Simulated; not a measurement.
# SnSb (Pm-3m): a soft mode frozen in, part 2 of 2

Aim: this structure of SnSb (Pm-3m) is to be tested for unstable modes, and one is followed downhill.

DFT PBEsol, scalar-relativistic, plane waves, PAW; PAW set soft_1.

So far, highest frequency on the path or at a solved wavevector (cm⁻¹): step 2 (the dispersion) 99.3. Also lowest frequency on the path (cm⁻¹): step 2 -52.3.

### 6. Relaxing from the distorted cell

Starting from the lowest point found, all atoms and the cell are let go, so that strain and other modes of the same symmetry can join in.

input.yaml

```yaml
crystal:
  lattice:
    - [-3.7404603322, 0.0, 0.0]
    - [0.0, -3.7404603322, -3.7404603322]
    - [0.0, -3.7404603322, 3.7404603322]
  atoms:
    - { symbol: Sn, position: [0.5, 0.0, 0.5] }
    - { symbol: Sn, position: [0.5, 0.5, 0.0] }
    - { symbol: Sb, position: [-0.0855509674, 0.0, 0.0] }
    - { symbol: Sb, position: [0.0855509674, 0.5, 0.5] }
kpoints:
  mp_grid: { grid: [12, 8, 8] }
hamiltonian:
  xc: pbesol
  pseudopotentials: { kind: paw, paw: { folder: soft_1 }, xc_functional: pbe }
scf:
  occupations: { method: methfessel_paxton, width: 0.2 }
output:
  forces: true
  stress: true
  eigenvalues: true
relax:
  adjacent_minimum: "off"
  f_tol: 0.002
  max_steps: 120
  cell: { stress_tol: 0.03 }
```

The run is started by

```
$ dft run input.yaml --threads 4 --pin off --max-ram 10240MiB --backend cpu --events-out ev --progress --plain --runs-dir out
```

Numbers of over 12 decimals in the logs are rounded to 6 here.

The program printed:

```text
[...]
Crystal: 4 atoms, lattice volume = 104.666 Å³
Basis set: ecut = 420 eV, 2045 PW (Γ), exchange–correlation on 54×72×72 points (8 copies of the dense FFT grid, shifted against one another)
Bands: 35, of which v1, the nominal top of the filled ones, is band 29 counted from 1 (28 counted from 0)
Symmetry: 16 space group operations
[...]
k-points: 105 of 768
[...]
SCF iter   1: F=—  HF=-24715.841746 eV  |F-HF|=—  |Δ(HF+E_count)|=         —  Δρ=1.22e-2  dr2=1.63e-1  ethr=3.10e-3  ⟨swp⟩=7.4  Hψ=15735  notcnv=0
[...]
SCF iter   7: F=-24715.787900 eV  HF=-24715.787900 eV  |F-HF|=4.80e-8  |Δ(HF+E_count)|=   8.30e-7  S|Δr|=    0.00e0  Δρ=7.22e-6  dr2=7.14e-8  ethr=1.72e-10  ⟨swp⟩=8.1  Hψ=19845  notcnv=0
SCF 1 converged in 7 iterations: F = -24715.787900 eV  dr2 = 7.14e-8
[...]
relax step   1: F+E_penalty+E_count = -24715.78790004 eV  Δ(F+E_penalty+E_count) = +0.000e0 eV  max|allowed force component| = 5.722e-3 eV/Å  Δτ_max = 0.0000 Å  P = +1.272 GPa  Ω = 104.666 Å³  (7 SCF iters, dr2 threshold 1.00e-7 eV, accepted)
Crystal: 4 atoms, lattice volume = 108.159 Å³
Basis set: ecut = 420 eV, 2109 PW (Γ), exchange–correlation on 54×72×72 points (8 copies of the dense FFT grid, shifted against one another)
[...]
iter 1 solved again at ethr=6.09e-6 eV; its pass at ethr=3.10e-3 eV (dr2=3.53e-3 eV) is discarded
[...]
SCF iter   5: F=-24715.834990 eV  HF=-24715.834990 eV  |F-HF|=1.37e-7  |Δ(HF+E_count)|=   3.38e-7  S|Δr|=    0.00e0  Δρ=1.36e-5  dr2=2.73e-7  ethr=6.90e-10  ⟨swp⟩=7.4  Hψ=18003  notcnv=0
SCF 2 converged in 5 iterations: F = -24715.834990 eV  dr2 = 2.73e-7
relax step   2: F+E_penalty+E_count = -24715.83498958 eV  Δ(F+E_penalty+E_count) = -4.709e-2 eV  max|allowed force component| = 1.275e-1 eV/Å  Δτ_max = 0.0013 Å  P = -0.584 GPa  Ω = 108.159 Å³  energy of the carried Pulay correction = -3.027e-4 eV  (5 SCF iters, dr2 threshold 4.00e-7 eV, accepted)
Crystal: 4 atoms, lattice volume = 109.024 Å³
Basis set: ecut = 420 eV, 2125 PW (Γ), exchange–correlation on 54×72×72 points (8 copies of the dense FFT grid, shifted against one another)
[...]
SCF iter   6: F=-24715.921798 eV  HF=-24715.921798 eV  |F-HF|=7.06e-9  |Δ(HF+E_count)|=   7.76e-8  S|Δr|=    0.00e0  Δρ=5.29e-6  dr2=3.23e-8  ethr=6.90e-10  ⟨swp⟩=4.1  Hψ=13328  notcnv=0
SCF 3 converged in 6 iterations: F = -24715.921798 eV  dr2 = 3.23e-8
relax step   3: F+E_penalty+E_count = -24715.92179804 eV  Δ(F+E_penalty+E_count) = -8.681e-2 eV  max|allowed force component| = 2.017e-1 eV/Å  Δτ_max = 0.0225 Å  P = -0.573 GPa  Ω = 109.024 Å³  energy of the carried Pulay correction = -3.761e-4 eV  (6 SCF iters, dr2 threshold 4.00e-7 eV, accepted)
[... from here on, the SCF cycles and remarks between the steps are left out ...]
relax step   4: F+E_penalty+E_count = -24715.92923827 eV  Δ(F+E_penalty+E_count) = -7.440e-3 eV  max|allowed force component| = 1.669e-1 eV/Å  Δτ_max = 0.1176 Å  P = +1.373 GPa  Ω = 109.000 Å³  energy of the carried Pulay correction = -3.740e-4 eV  (6 SCF iters, dr2 threshold 4.00e-7 eV, accepted)
relax step   5: F+E_penalty+E_count = -24715.94955025 eV  Δ(F+E_penalty+E_count) = -2.031e-2 eV  max|allowed force component| = 4.863e-2 eV/Å  Δτ_max = 0.0420 Å  P = -0.446 GPa  Ω = 110.833 Å³  energy of the carried Pulay correction = -5.277e-4 eV  (6 SCF iters, dr2 threshold 4.00e-7 eV, accepted)
relax step   6: F+E_penalty+E_count = -24715.95100684 eV  Δ(F+E_penalty+E_count) = -1.457e-3 eV  max|allowed force component| = 1.172e-2 eV/Å  Δτ_max = 0.0037 Å  P = -0.065 GPa  Ω = 110.148 Å³  energy of the carried Pulay correction = -4.706e-4 eV  (3 SCF iters, dr2 threshold 4.00e-7 eV, accepted)
relax step   7: F+E_penalty+E_count = -24715.95110627 eV  Δ(F+E_penalty+E_count) = -9.943e-5 eV  max|allowed force component| = 2.408e-3 eV/Å  Δτ_max = 0.0022 Å  P = -0.013 GPa  Ω = 110.054 Å³  energy of the carried Pulay correction = -4.627e-4 eV  (4 SCF iters, dr2 threshold 4.57e-8 eV, accepted)
relax step   8: F+E_penalty+E_count = -24715.95111401 eV  Δ(F+E_penalty+E_count) = -7.743e-6 eV  max|allowed force component| = 1.675e-4 eV/Å  Δτ_max = 0.0009 Å  P = -0.001 GPa  Ω = 110.014 Å³  energy of the carried Pulay correction = -4.594e-4 eV  (5 SCF iters, dr2 threshold 3.62e-10 eV, accepted)
relax step   9: F+E_penalty+E_count = -24715.95203058 eV  Δ(F+E_penalty+E_count) = -9.166e-4 eV  max|allowed force component| = 3.284e-5 eV/Å  Δτ_max = 0.0000 Å  P = +0.010 GPa  Ω = 110.014 Å³  stress off target by 3.29e-2 GPa  SCF on the basis re-selected at this cell (its energy is not comparable with the rows above)  (6 SCF iters)
relax step  10: F+E_penalty+E_count = -24715.95203487 eV  Δ(F+E_penalty+E_count) = -4.290e-6 eV  max|allowed force component| = 1.515e-4 eV/Å  Δτ_max = 0.0004 Å  P = +0.002 GPa  Ω = 110.054 Å³  energy of the carried Pulay correction = -3.352e-6 eV  (4 SCF iters, dr2 threshold 2.71e-9 eV, accepted)
[...]
SCF iter   1: F=—  HF=-24715.952030 eV  |F-HF|=—  |Δ(HF+E_count)|=         —  Δρ=2.28e-6  dr2=4.24e-9  ethr=2.88e-7  ⟨swp⟩=3.1  Hψ=25662  notcnv=0
eigensolver tolerance schedule: the retry pair's looser diagonalisation over-reported the residual by 39376.35 of it (diagonalisation noise at an unbounded share of the residual, at the tolerance the schedule requests for it); recorded, not acted on — ethr = c·dr2/N_el stays at c = 1.0e-1
SCF iter   2: F=—  HF=-24715.952038 eV  |F-HF|=—  |Δ(HF+E_count)|=   7.90e-6  S|Δr|=    0.00e0  Δρ=1.02e-6  dr2=1.20e-9  ethr=7.31e-12  ⟨swp⟩=3.8  Hψ=10053  notcnv=0
[...]
SCF iter   8: F=-24715.952038 eV  HF=-24715.952038 eV  |F-HF|=7.28e-12  |Δ(HF+E_count)|=  3.64e-12  S|Δr|=    0.00e0  Δρ=6.82e-8  dr2=4.47e-12  ethr=1.00e-12  ⟨swp⟩=5.8  Hψ=15183  notcnv=0
SCF 11 converged in 8 iterations: F = -24715.952038 eV  dr2 = 4.47e-12
relax step  11: F+E_penalty+E_count = -24715.95203780 eV  Δ(F+E_penalty+E_count) = -2.928e-6 eV  max|allowed force component| = 1.510e-4 eV/Å  Δτ_max = 0.0000 Å  P = +0.002 GPa  Ω = 110.054 Å³  stress off target by 4.22e-3 GPa  SCF on the basis re-selected at this cell (its energy is not comparable with the rows above)  (8 SCF iters)
[...]
SCF converged after 8 iterations
[...]
Free energy (F): -24715.952038 eV
[...]
Internal energy: -24715.953099 eV  (E = F + TS)
E sigma→0 (E₀):  -24715.952303 eV
Entropy (-TS):   0.001061 eV (0.265 meV/atom)
Fermi energy:    10.916196 eV
[...]
--- Forces (eV/Å), atoms counted from 1 ---
  atom   1  Sn    -0.00000000    -0.00000000    -0.00000000
  atom   2  Sn     0.00000000     0.00000000     0.00000000
  atom   3  Sb     0.00015101    -0.00000000    -0.00000000
  atom   4  Sb    -0.00015101     0.00000000     0.00000000
  max |Σ_I F_I| component: 1.39e-17 eV/Å
--- Stress (GPa, compression-positive) ---
        0.004217      -0.000000      -0.000000
       -0.000000       0.000569       0.000000
       -0.000000       0.000000       0.000569
  P = ⅓ Tr σ = 0.0018 GPa (0.018 kbar)
--- Band table (eV; the first three rows and the last of 105) ---
  k-point 0: bands = [... 25 lower, 6.7294, 9.0852, 10.1424, 10.1424, 11.3596, 13.5008, 14.2918, 14.6119, ... 2 higher]
  k-point 1: bands = [... 25 lower, 6.9671, 9.1853, 9.8307, 9.8712, 11.8644, 13.2875, 13.5933, 14.6871, ... 2 higher]
  k-point 2: bands = [... 25 lower, 8.2823, 9.1250, 9.5448, 9.6377, 12.5086, 12.7870, 12.8612, 14.9062, ... 2 higher]
  k-point 104: bands = [... 25 lower, 6.0672, 6.2260, 6.2260, 13.6416, 13.6416, 14.8302, 14.8302, 15.9643, ... 2 higher]
--- Relaxed structure (9 steps of the walk, 9 accepted, 2 SCFs on fresh bases) ---
  F+E_penalty+E_count = -24715.95203780 eV   max|allowed force component| = 1.510e-4 eV/Å   (the final SCF, on the basis selected at the relaxed cell)
  cell:  # Å, volume = 110.0537 Å³
    - [-4.168176, 0, 0]
    - [0, -3.633409, -3.633409]
    - [0, -3.633409, 3.633409]
  atoms:
    - { symbol: Sn, position: [0.500000, 0.0, 0.500000] }
    - { symbol: Sn, position: [0.500000, 0.500000, 0.0] }
    - { symbol: Sb, position: [-0.112883, 0, 0] }
    - { symbol: Sb, position: [0.112883, 0.500000, 0.500000] }
```

Run time: 64 s. Hardware: 4 threads of Arm Neoverse V1, shared host; peak memory 0.63 GiB.

Step by step:

| step | energy less that of the first step (eV) | largest force component (eV/Å) | pressure (GPa) | volume (Å³) |
| --- | --- | --- | --- | --- |
| 1 | 0.0000 | 0.0057 | 1.27 | 104.67 |
| 2 | -0.0471 | 0.1275 | -0.58 | 108.16 |
| 3 | -0.1339 | 0.2017 | -0.57 | 109.02 |
| 4 | -0.1413 | 0.1669 | 1.37 | 109.00 |
| 5 | -0.1617 | 0.0486 | -0.45 | 110.83 |
| 6 | -0.1631 | 0.0117 | -0.07 | 110.15 |
| 7 | -0.1632 | 0.0024 | -0.01 | 110.05 |
| 8 | -0.1632 | 0.0002 | 0.00 | 110.01 |
| 9* | -0.1641 | 0.0000 | 0.01 | 110.01 |
| 10 | -0.1641 | 0.0002 | 0.00 | 110.05 |
| 11* | -0.1641 | 0.0002 | 0.00 | 110.05 |

Relaxation steps marked * repeat the geometry before them on a plane-wave basis chosen anew for their cell, so energy and pressure can jump there.

The run keeps the 16 symmetry operations that it works with, so distortions that break them were not tested.

| cell as run | before | after | change |
| --- | --- | --- | --- |
| a (Å) | 3.740 | 4.168 | +11.4 % |
| b (Å) | 5.290 | 5.138 | -2.9 % |
| c (Å) | 5.290 | 5.138 | -2.9 % |
| volume (Å³/atom) | 26.17 | 27.51 | +5.1 % |

The atoms that moved most (Å, as changes of fractional coordinates times the final cell):

| atom | dx | dy | dz | length |
| --- | --- | --- | --- | --- |
| Sb4 | -0.114 | 0.000 | 0.000 | 0.114 |
| Sb3 | 0.114 | 0.000 | 0.000 | 0.114 |

The relaxed structure:

```cif
data_structure
_symmetry_space_group_name_H-M 'P 1'
_symmetry_Int_Tables_number 1
_cell_length_a 4.1682
_cell_length_b 5.1384
_cell_length_c 5.1384
_cell_angle_alpha 90.000
_cell_angle_beta 90.000
_cell_angle_gamma 90.000
_cell_volume 110.05
loop_
_atom_site_label
_atom_site_type_symbol
_atom_site_fract_x
_atom_site_fract_y
_atom_site_fract_z
_atom_site_occupancy
Sn1 Sn 0.50000 0.00000 0.50000 1
Sn2 Sn 0.50000 0.50000 0.00000 1
Sb3 Sb 0.88712 0.00000 0.00000 1
Sb4 Sb 0.11288 0.50000 0.50000 1
```

This step gave:

```
pressure        : 0.001785 GPa
volume per atom : 27.51 Å³
```

The distorted start has space group P4/nmm; the relaxation ends in P4/nmm.

### 7. The new phase in its own primitive cell

The relaxed structure is symmetrised, reduced to its primitive cell and relaxed tightly, as its phonons need.

input.yaml, the sections that differ from step 6:

```yaml
crystal:
  lattice:
    - [5.1384161958, 0.0, 0.0]
    - [0.0, 5.1384161958, 0.0]
    - [0.0, 0.0, 4.1681759158]
  atoms:
    - { symbol: Sn, position: [0.0, 0.0, 0.5] }
    - { symbol: Sn, position: [0.5, 0.5, 0.5] }
    - { symbol: Sb, position: [0.0, 0.5, 0.8871170452] }
    - { symbol: Sb, position: [0.5, 0.0, 0.1128829548] }
kpoints:
  mp_grid: { grid: [8, 8, 10] }
relax:
  adjacent_minimum: "off"
  f_tol: 0.001
  max_steps: 60
  cell: { stress_tol: 0.01 }
# hamiltonian, scf, output: as in step 6
```

The program printed:

```text
[...]
Crystal: 4 atoms, lattice volume = 110.054 Å³
Basis set: ecut = 420 eV, 2117 PW (Γ), exchange–correlation on 72×72×60 points (8 copies of the dense FFT grid, shifted against one another)
Bands: 35, of which v1, the nominal top of the filled ones, is band 29 counted from 1 (28 counted from 0)
Symmetry: 16 space group operations
[...]
k-points: 90 of 640
[...]
--- Relaxed structure (3 steps of the walk, 3 accepted, 1 SCFs on fresh bases) ---
[...]
cell:  # Å, volume = 110.1712 Å³
    - [5.139392, 0, 0]
    - [0, 5.139392, 0]
    - [0, 0, 4.171043]
  atoms:
    - { symbol: Sn, position: [0, 0.0, 0.500000] }
    - { symbol: Sn, position: [0.5, 0.5, 0.500000] }
    - { symbol: Sb, position: [0, 0.5, 0.886229] }
    - { symbol: Sb, position: [0.5, 0, 0.113771] }
[key lines of the parts left out:]
SCF converged after 7 iterations
Free energy (F): -24715.946516 eV
Fermi energy:    10.906767 eV
P = ⅓ Tr σ = -0.0024 GPa (-0.024 kbar)
```

Elapsed: 20 s, on 4 threads; peak memory 0.59 GiB.

Little changed from the start: no atom moved by 0.005 Å and no cell edge by 0.1 %.

Numbers from this step:

| Property | Result |
| --- | --- |
| pressure | -0.002406 GPa |
| volume per atom | 27.54 Å³ |

The largest force component left is 0.23 meV/Å and the pressure is -0.002 GPa, within the tolerances set. The cell now holds 27.54 Å³/atom.

### 8. Modes of the new phase, k-mesh 8×8×10

A relaxed structure may still be a saddle point, so its zone-centre modes are computed. No field response is asked, since the mesh shows no gap.

input.yaml, the sections that differ from step 7:

```yaml
crystal:
  lattice:
    - [5.1393917122, 0.0, 0.0]
    - [0.0, 5.1393917122, 0.0]
    - [0.0, 0.0, 4.1710426242]
  atoms:
    - { symbol: Sn, position: [0.0, 0.0, 0.5] }
    - { symbol: Sn, position: [0.5, 0.5, 0.5] }
    - { symbol: Sb, position: [0.0, 0.5, 0.8862285563] }
    - { symbol: Sb, position: [0.5, 0.0, 0.1137714437] }
output:
  eigenvalues: true
phonons:
  method: dfpt
# kpoints, hamiltonian, scf: as in step 7
# relax: removed
```

The program printed:

```text
zone centre: on kpoints.mp_grid the ground state, and the responses unless they are solved on pairs of k-points, stand on 150 of the mesh's 640 k-points, reduced under 4 symmetry operations, with k and −k counted as one. Each operation leaves every solved displacement unchanged or reverses it
[...]
Crystal: 4 atoms, lattice volume = 110.171 Å³
Basis set: ecut = 420 eV, 2117 PW (Γ), exchange–correlation on 72×72×60 points (8 copies of the dense FFT grid, shifted against one another)
Bands: 35, of which v1, the nominal top of the filled ones, is band 29 counted from 1 (28 counted from 0)
Symmetry: 16 space group operations
k-points: 150 of 640 (irreducible under 4 space group operations, time reversal used)
[...]
SCF iter   1: F=—  HF=-24716.001580 eV  |F-HF|=—  |Δ(HF+E_count)|=         —  Δρ=1.34e-2  dr2=1.98e-1  ethr=3.10e-3  ⟨swp⟩=7.2  Hψ=22279  notcnv=0
[...]
SCF iter  11: F=-24715.946516 eV  HF=-24715.946516 eV  |F-HF|=0.00e0  |Δ(HF+E_count)|=  1.46e-11  S|Δr|=    0.00e0  Δρ=5.49e-8  dr2=2.86e-12  ethr=1.00e-12  ⟨swp⟩=10.8  Hψ=28387  notcnv=0
the search or the solves at the SCF's close seem to have found levels that the self-consistency loop had missed (the run counts 1). By its estimate they hold under 1e-12 electrons; where the run keeps them, the occupations were computed again with them
SCF 1 converged in 11 iterations: F = -24715.946516 eV  dr2 = 2.86e-12
[...]
DFPT response loops at Γ: preconditioner auto → Kerker (q_TF=auto, 2.452 Å⁻¹) (partly filled bands, converged f_vac=0.000); β = 1.00, the filter's whole step (`scf.mixing.beta` (0.50) is not read by the response loops under this deck's `scf.mixing.preconditioner`; to damp them name `kerker` or `kerker_dos`, under which they read `scf.mixing.beta`, and type it under 1.00, their step now; both keys bind the ground state too); Broyden in place of MSR1
SCF converged after 11 iterations
[...]
Free energy (F): -24715.946516 eV
[...]
Internal energy: -24715.946081 eV  (E = F + TS)
E sigma→0 (E₀):  -24715.946408 eV
Entropy (-TS):   -0.000435 eV (-0.109 meV/atom)
Fermi energy:    10.906767 eV
[...]
--- Band table (eV; the first three rows and the last of 150) ---
  k-point 0: bands = [... 25 lower, 6.7110, 9.0801, 10.1240, 10.1240, 11.3359, 13.4784, 14.2505, 14.5964, ... 2 higher]
  k-point 1: bands = [... 25 lower, 6.2362, 9.5713, 10.1492, 10.1492, 10.9945, 12.9077, 13.9208, 13.9208, ... 2 higher]
  k-point 2: bands = [... 25 lower, 6.5129, 10.1440, 10.1440, 10.1575, 10.4791, 11.8413, 12.9631, 12.9631, ... 2 higher]
  k-point 149: bands = [... 25 lower, 6.0596, 6.2194, 6.2194, 13.6291, 13.6291, 14.8081, 14.8081, 15.9436, ... 2 higher]
--- Phonons (Γ-DFPT): 4 representative perturbations + reference, on 150 of 640 k-points (Σ response iterations 12) ---
  k mesh reduced under 4 symmetry operations, with k and −k counted as one. Each operation leaves every solved displacement unchanged or reverses it
  ASR residual: 3.982e-5 → 0.000e0 eV/Å²; symmetrization residual: 6.811e-5 eV/Å²
  ASR residual per site (eV/Å²): 3.21e-5 3.21e-5 3.98e-5 3.98e-5
  Γ frequencies (cm⁻¹): 0.00 0.00 0.00 50.89 50.89 82.81 90.29 107.46 107.46 114.29 114.29 126.78
  non-analytic LO–TO correction: not included (Born effective charges unavailable; polar crystals: no LO–TO splitting at Γ)
```

Elapsed: 72 s, on 4 threads; peak memory 1.9 GiB; 4.6 min of CPU time.

Numbers from this step:

```
sum-rule residual before enforcement                    : 3.98e-5 eV/Å²
point group                                             : 4/mmm
highest optical mode at the zone centre (no LO-TO term) : 126.8 cm⁻¹
lowest optical zone-centre mode                         : 50.89 cm⁻¹
```

Patterns of degenerate modes are one choice out of their space. The modes at Γ (shares of kinetic energy by element, %):

| mode | frequency (cm⁻¹) | symmetry | Sn % | Sb % |
| --- | --- | --- | --- | --- |
| 1 | 0.0 | acoustic | 49 | 51 |
| 2 | 0.0 | acoustic | 49 | 51 |
| 3 | 0.0 | acoustic | 49 | 51 |
| 4 | 50.9 | Eg | 35 | 65 |
| 5 | 50.9 | Eg | 35 | 65 |
| 6 | 82.8 | B1g | 100 | 0 |
| 7 | 90.3 | A1g | 0 | 100 |
| 8 | 107.5 | Eu | 51 | 49 |
| 9 | 107.5 | Eu | 51 | 49 |
| 10 | 114.3 | Eg | 65 | 35 |
| 11 | 114.3 | Eg | 65 | 35 |
| 12 | 126.8 | A2u | 51 | 49 |

Displacements in mode 5 (50.9 cm⁻¹), the largest set to 1:
```
Sn1  0.00 -0.74  0.00
Sn2  0.00  0.74  0.00
Sb3  0.00 -1.00  0.00
Sb4  0.00  1.00  0.00
```

Displacements in mode 6 (82.8 cm⁻¹), the largest set to 1:
```
Sn1  0.00  0.00 -1.00
Sn2  0.00  0.00  1.00
Sb3  0.00  0.00  0.00
Sb4  0.00  0.00  0.00
```

Before it was imposed, the acoustic sum rule was missed by 4.0e-5 eV/Å². Small misses are needed for a sound result but don't prove that mesh and cutoff are converged. The lowest optical mode is real, 50.9 cm⁻¹.

### 9. Summary of results

```yaml
unstable_mode_of_the_parent: q = (0, -0.5, -0.5), 52i cm⁻¹
depth_at_the_lowest_point_sampled: 13.9 meV/atom
largest_atomic_shift_at_that_point: 0.32 Å
space_group_reached_within_0p01_a: P4/nmm
energy_gained_over_the_parent_first_relaxation_on_the_mesh_of_the_frozen_mode: 55.1 meV/atom
volume_per_atom_phase_reached: 27.5 Å³
lowest_optical_zone_centre_mode_phase_reached: 50.9 cm⁻¹
highest_optical_mode_at_the_zone_centre_no_lo_to_term_phase_reached: 127 cm⁻¹
```

**Reading.** Along this mode the structure falls into P4/nmm, 55.1 meV/atom below the parent. At the parent's cell the well is 13.86 meV/atom deep on the steps tried, with its lowest point at a shift of 0.32 Å. Relaxing atoms and cell changes the gain by +41.20 meV/atom against the lowest step (energies at zero smearing). Most of the total comes from this relaxation. The new phase has no imaginary mode at the zone centre of its cell; other wavevectors were not checked. Of the 2 patterns followed to their end from this parent, this one reaches the lowest energy. Each path keeps the symmetry of its pattern, so a lower phase may lie along a pattern not tried. With no gap, or one that is small against the smearing, the frequencies hang on the k mesh and the smearing, most of all near Kohn anomalies. The phonon runs are without spin polarisation, although the cell has an odd electron count. Spin-orbit coupling is left out, which can matter for the heavy elements here. The PAW files were made for PBE and serve the other functionals too. A phonon run warned that its eigensolver left some bands unconverged in a pass.

[Logs are printed without paths, hosts, clocks, repeated set-up lines and the standing remarks that a program may print on its own settings, such as how far it seeks lower states.]

[Hosts, paths, dates, database ids (printed as entryN), source tags and the programs' standing remarks are cut or masked in the printed files.]
